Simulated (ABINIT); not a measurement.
**PtS2 (P-3m1): G0W0 with and without spin-orbit coupling**

Aim: spinor G0W0 for PtS2 (P-3m1) beside the scalar-relativistic result.

Method: PBE and many-body steps on it, plane waves, in ABINIT 10.8.3.

Most raw output is cut from this account.

## 1. Set-up

It takes space group P-3m1 (No. 164, trigonal). The conventional cell has a = 3.549 Å, b = 3.549 Å, c = 5.597 Å, α = 90.00°, β = 90.00°, γ = 120.00°. Nearest to Pt lie 6 S at 2.39 Å. Nearest to S lie 3 Pt at 2.39 Å. Farther neighbours and most contacts between anions are not listed.

The cell and positions are those that the Materials Project relaxed with its own functionals (PBE, PBE+U or r2SCAN), kept fixed. Spin-orbit coupling is left out unless a step names it.

## 2. Empty states on the mesh, 3×3×2 mesh, 76 bands

This step: ABINIT 10.8.3; DFT, PBE, plane waves, norm-conserving pseudopotentials.

The sums over transitions need many empty states on a uniform mesh; this step solves for them.

File run.abi:

```
acell 3*1.0 Angstrom
rprim 
  3.548742189349 0.000000000014 0.000000000000
  -1.774371094686 3.073300887451 0.000000000000
  0.000000000000 0.000000000000 5.597066540000
ntypat 2
znucl 78 16
natom 3
typat 1 2 2
xred 
  0.000000000000 0.000000000000 0.000000000000
  0.666666666667 0.333333333333 0.779664060000
  0.333333333333 0.666666666667 0.220335940000
pp_dirpath "pseudos"
pseudos "Pt.upf, S.upf"
ecut 38
ngkpt 3 3 2
nshiftk 1
shiftk 0 0 0
kptopt 1
chksymbreak 0
iscf -2
irdden 1
istwfk *1
nband 76
nbdbuf 6
tolwfr 1e-09
nstep 60
prtvol 0
indata_prefix "in"
outdata_prefix "out"
tmpdata_prefix "tmp"
```

The run is started by

```console
$ OMP_NUM_THREADS=1 mpirun -n 8 abinit run.abi > log
```

Run time: 30 s. Hardware: 8 MPI ranks of Arm Neoverse N1, shared host; peak memory 0.54 GiB; 4 min of CPU time.

This step gave:

| Item | Value |
| --- | --- |
| gap | 1.548 eV |
| k of the valence top | 0, 0, 0 |
| k of the conduction bottom | 0.3333, 0.3333, 0 |
| least direct gap | 2.399 eV |
| k points computed | 6 |
| lowest point of the top converged band, above the valence top | 45.79 eV |

On this mesh the gap is 1.548 eV.

The density comes from a self-consistent run that is not shown.

## 3. Screening, 3×3×2 mesh, 70 bands, screening to 119.7 eV

The RPA dielectric matrix is built and inverted for each q.

This step: RPA screening on PBE, plane waves, norm-conserving pseudopotentials.

run.abi, as its differences from that of step 2:

```diff
@@ -21,10 +21,11 @@
 chksymbreak 0
-iscf -2
-irdden 1
 istwfk *1
-nband 76
-nbdbuf 6
-tolwfr 1e-09
-nstep 60
-prtvol 0
+occopt 1
+irdwfk 1
+optdriver 3
+nband 70
+ecuteps 4.4
+inclvkb 0
+awtr 1
+symchi 1
 indata_prefix "in"
```

The job ended after 12 s (8 MPI ranks; peak memory 0.94 GiB; 95 s of CPU time).

This step gave:

- ε∞ with local fields, on this mesh, along the program's q direction: 9.585
- the same without local fields: 12.12
- plasma frequency: 26.03 eV
- plane waves in the screening matrix: 183

Local fields lower ε∞ by 21 %. On a Γ-centred mesh this coarse the value itself is usually too large, while a short band sum pulls it down.

## 4. Scalar-relativistic

The self-energy is evaluated for the states that the input lists, and the levels follow from it, in one-shot runs by the linearised quasiparticle equation.

This step: G0W0 on PBE, plane waves, norm-conserving pseudopotentials.

run.abi, as its differences from that of step 3:

```diff
@@ -24,8 +24,17 @@
 irdwfk 1
-optdriver 3
+optdriver 4
 nband 70
+gwcalctyp 0
+ecutsigx 38
+symsigma 1
+nkptgw 2
+kptgw 
+  0.0000000000 0.0000000000 0.0000000000
+  0.3333333333 0.3333333333 0.0000000000
+bdgw 
+  13 17
+  14 17
 ecuteps 4.4
-inclvkb 0
-awtr 1
-symchi 1
+irdscr 1
+ppmodel 1
 indata_prefix "in"
```

The job ended after 6.3 s (8 MPI ranks; peak memory 0.87 GiB).

Numbers from this step:

```
G0W0 gap on the points computed              : 2.606 eV
starting gap on the mesh                     : 1.548 eV
k of the valence top                         : 0, 0, 0
k of the conduction bottom                   : 0.3333, 0.3333, 0
Z at the valence top                         : 0.782
Z at the conduction bottom                   : 0.795
least direct G0W0 gap on the computed points : 3.17 eV
```

The gap on the mesh goes from 1.55 eV to 2.61 eV, a correction of +1.06 eV.

## 5. Empty states on the mesh, 3×3×2 mesh, 154 bands

This step: DFT, PBE with spin-orbit coupling, plane waves, norm-conserving pseudopotentials.

run.abi, as its differences from that of step 4:

```diff
@@ -16,2 +16,3 @@
 ecut 38
+nspinor 2
 ngkpt 3 3 2
@@ -21,20 +22,10 @@
 chksymbreak 0
+iscf -2
+irdden 1
 istwfk *1
-occopt 1
-irdwfk 1
-optdriver 4
-nband 70
-gwcalctyp 0
-ecutsigx 38
-symsigma 1
-nkptgw 2
-kptgw 
-  0.0000000000 0.0000000000 0.0000000000
-  0.3333333333 0.3333333333 0.0000000000
-bdgw 
-  13 17
-  14 17
-ecuteps 4.4
-irdscr 1
-ppmodel 1
+nband 154
+nbdbuf 14
+tolwfr 1e-09
+nstep 60
+prtvol 0
 indata_prefix "in"
```

The job ended after 3.5 min (8 MPI ranks; peak memory 0.77 GiB).

This step gave:

```yaml
gap: 1.512 eV
k_of_the_valence_top: 0, 0, 0
k_of_the_conduction_bottom: 0.3333, 0.3333, 0
least_direct_gap: 2.260 eV
k_points_computed: 6
lowest_point_of_the_top_converged_band_above_the_valence_top: 45.74 eV
```

On this mesh the gap is 1.512 eV.

The density comes from a self-consistent run that is not shown, made with spin-orbit coupling and fully relativistic files.

## 6. Screening, 3×3×2 mesh, 140 bands, screening to 119.7 eV

This step: RPA screening on PBE with spin-orbit coupling, plane waves, norm-conserving pseudopotentials.

run.abi, as its differences from that of step 5:

```diff
@@ -22,10 +22,11 @@
 chksymbreak 0
-iscf -2
-irdden 1
 istwfk *1
-nband 154
-nbdbuf 14
-tolwfr 1e-09
-nstep 60
-prtvol 0
+occopt 1
+irdwfk 1
+optdriver 3
+nband 140
+ecuteps 4.4
+inclvkb 0
+awtr 1
+symchi 1
 indata_prefix "in"
```

Wall time 89 s (8 MPI ranks); peak memory 2.3 GiB; 12 min of CPU time.

Numbers from this step:

```
ε∞ with local fields, on this mesh, along the program's q direction : 9.543
the same without local fields                                       : 12.00
plasma frequency                                                    : 26.03 eV
plane waves in the screening matrix                                 : 183
```

## 7. With spin-orbit coupling

This step: G0W0 on PBE with spin-orbit coupling, plane waves, norm-conserving pseudopotentials.

run.abi, as its differences from that of step 6:

```diff
@@ -25,8 +25,17 @@
 irdwfk 1
-optdriver 3
+optdriver 4
 nband 140
+gwcalctyp 0
+ecutsigx 38
+symsigma 0
+nkptgw 2
+kptgw 
+  0.0000000000 0.0000000000 0.0000000000
+  0.3333333333 0.3333333333 0.0000000000
+bdgw 
+  27 34
+  27 34
 ecuteps 4.4
-inclvkb 0
-awtr 1
-symchi 1
+irdscr 1
+ppmodel 1
 indata_prefix "in"
```

The job ended after 54 s (8 MPI ranks; peak memory 1.8 GiB).

Numbers from this step:

```
G0W0 gap on the points computed              : 2.569 eV
starting gap on the mesh                     : 1.512 eV
k of the valence top                         : 0, 0, 0
k of the conduction bottom                   : 0.3333, 0.3333, 0
Z at the valence top                         : 0.782
Z at the conduction bottom                   : 0.796
least direct G0W0 gap on the computed points : 2.962 eV
```

Against G0W0 in ABINIT (3×3×2 mesh, 70 bands, screening to 119.7 eV, Godby-Needs plasmon pole), the gap moves by −0.037 eV.

## 8. Side by side

Times are wall times on 8 MPI ranks of Arm Neoverse N1, shared host, good to a factor of about two. A run's time includes the screening step that it read.

```
                     run   mesh  bands  screening cutoff (eV)  DFT gap (eV)  gap on the mesh (eV)  direct (eV)  ε∞ used     time
     scalar-relativistic  3×3×2     70                  119.7         1.548                 2.606        3.170     9.58     18 s
with spin-orbit coupling  3×3×2    140                  119.7         1.512                 2.569        2.962     9.54  2.4 min
```

## 9. Outcome

```yaml
scalar_relativistic: 2.606 eV
with_spin_orbit_coupling: 2.569 eV
known_limits: not at the basis limit; screening head approximate; no spin polarisation; d states lean on the start; no spin-orbit coupling in some runs; coarse k mesh
```

With spin-orbit coupling: −0.037 eV against scalar-relativistic, −0.035 eV of it in the start. Bands and cutoff are finite, so the gap is not at the basis limit. The miss can reach some tenths of an eV and take either sign; the mesh is an error of its own. In the G0W0 runs levels were corrected at 2 k points alone, so a gap called «on the mesh» is the least over those, and an edge elsewhere would be missed. The 3×3×2 mesh is coarse for this cell, which bears on the long-range parts of exchange and screening. The long-wavelength limit of the screening leaves out the non-local commutator, which shifts ε∞. The runs have no spin polarisation. For a closed low-spin shell that is the natural state; where a d or f shell is open it is a constraint, and the gap is then not the crystal's own. With d states at the gap, one-shot GW leans hard on its start.

[Paths, hosts, dates, memory and timing lines, banners, echoed tables and standing remarks are left out of the program output.]

[Logs are printed without paths, hosts, clocks, repeated set-up lines and the standing remarks that a program may print on its own settings, such as how far it seeks lower states.]

[Runs of the session that timed out or met a known fault of the program may be left out.]

[Hosts, paths, dates, database ids (printed as entryN), source tags and the programs' standing remarks are cut or masked in the printed files.]

[G0W0 gaps are taken among the corrected bands and points alone; a level outside them can change the order at an edge.]

[Where the unnamed code stands beside ABINIT at settings called matched, ABINIT's density can come from a denser mesh and the files from another edition; pairs whose starting gaps differed by over 0.03 eV were left out, so agreement reads better than it is.]
